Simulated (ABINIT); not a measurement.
BN (Qingsongite), treated twice.

It takes space group F-43m (No. 216, cubic). The conventional cell has a = 3.615 Å, b = 3.615 Å, c = 3.615 Å, α = 90.00°, β = 90.00°, γ = 90.00°. Nearest to B lie 4 N at 1.57 Å. Nearest to N lie 4 B at 1.57 Å. Farther neighbours and most contacts between anions are not listed.

```cif
data_structure
_symmetry_space_group_name_H-M 'P 1'
_symmetry_Int_Tables_number 1
_cell_length_a 2.5562
_cell_length_b 2.5562
_cell_length_c 2.5562
_cell_angle_alpha 60.000
_cell_angle_beta 60.000
_cell_angle_gamma 60.000
_cell_volume 11.81
loop_
_atom_site_label
_atom_site_type_symbol
_atom_site_fract_x
_atom_site_fract_y
_atom_site_fract_z
_atom_site_occupancy
B1 B 0.00000 0.00000 0.00000 1
N2 N 0.25000 0.25000 0.25000 1
```

The cell and positions come from the Crystallography Open Database and are kept as given unless a step says otherwise.

The first (ABINIT, G0W0 on PBE, norm-conserving files, 8×8×8 mesh, 41 bands, screening to 149.7 eV, Godby-Needs plasmon pole) moved the gap on the mesh from 4.53 eV to 5.91 eV.

**Question.** What gap does the second give (ABINIT, G0W0 on PBE, norm-conserving files, 8×8×8 mesh, 210 bands, screening to 466.9 eV, Godby-Needs plasmon pole)?

6.14 eV, that is +0.23 eV from the first. More bands and a higher cutoff deepen the correlation part, unequally for the two edges.

In the G0W0 run levels were corrected at 3 k points alone, so a gap called «on the mesh» is the least over those, and an edge elsewhere would be missed.

Wall times in the study that this comes from, which may hold more runs than are used here (ABINIT, PBE, BN, 2 atoms, cutoff 36 Ha), all on 4 MPI ranks of Arm Neoverse V1, shared host:

| run | k-mesh | bands | screening cutoff | frequencies | wall time |
| --- | --- | --- | --- | --- | --- |
| SCF | 10×10×10 | – | – | – | 5.1 s |
| states at fixed density | 8×8×8 | 311 | – | – | 9.7 s |
| screening | 8×8×8 | 41 | 5.5 Ha | plasmon pole | 32 s |
| G0W0 self-energy | 8×8×8 | 41 | 5.5 Ha | plasmon pole | 4.3 s |
| screening | 8×8×8 | 210 | 17.2 Ha | plasmon pole | 9.6 min |
| G0W0 self-energy | 8×8×8 | 210 | 17.2 Ha | plasmon pole | 2.5 min |

Each time is that of one step. Some steps read the files of earlier runs, which need not all be listed here.

[Paths, hosts, dates, memory and timing lines, banners, echoed tables and standing remarks are left out of the program output.]

[Logs are printed without paths, hosts, clocks, repeated set-up lines and the standing remarks that a program may print on its own settings, such as how far it seeks lower states.]

[Runs of the session that timed out or met a known fault of the program may be left out.]

[Hosts, paths, dates, database ids (printed as entryN), source tags and the programs' standing remarks are cut or masked in the printed files.]

[G0W0 gaps are taken among the corrected bands and points alone; a level outside them can change the order at an edge.]

[Where the unnamed code stands beside ABINIT at settings called matched, ABINIT's density can come from a denser mesh and the files from another edition; pairs whose starting gaps differed by over 0.03 eV were left out, so agreement reads better than it is.]
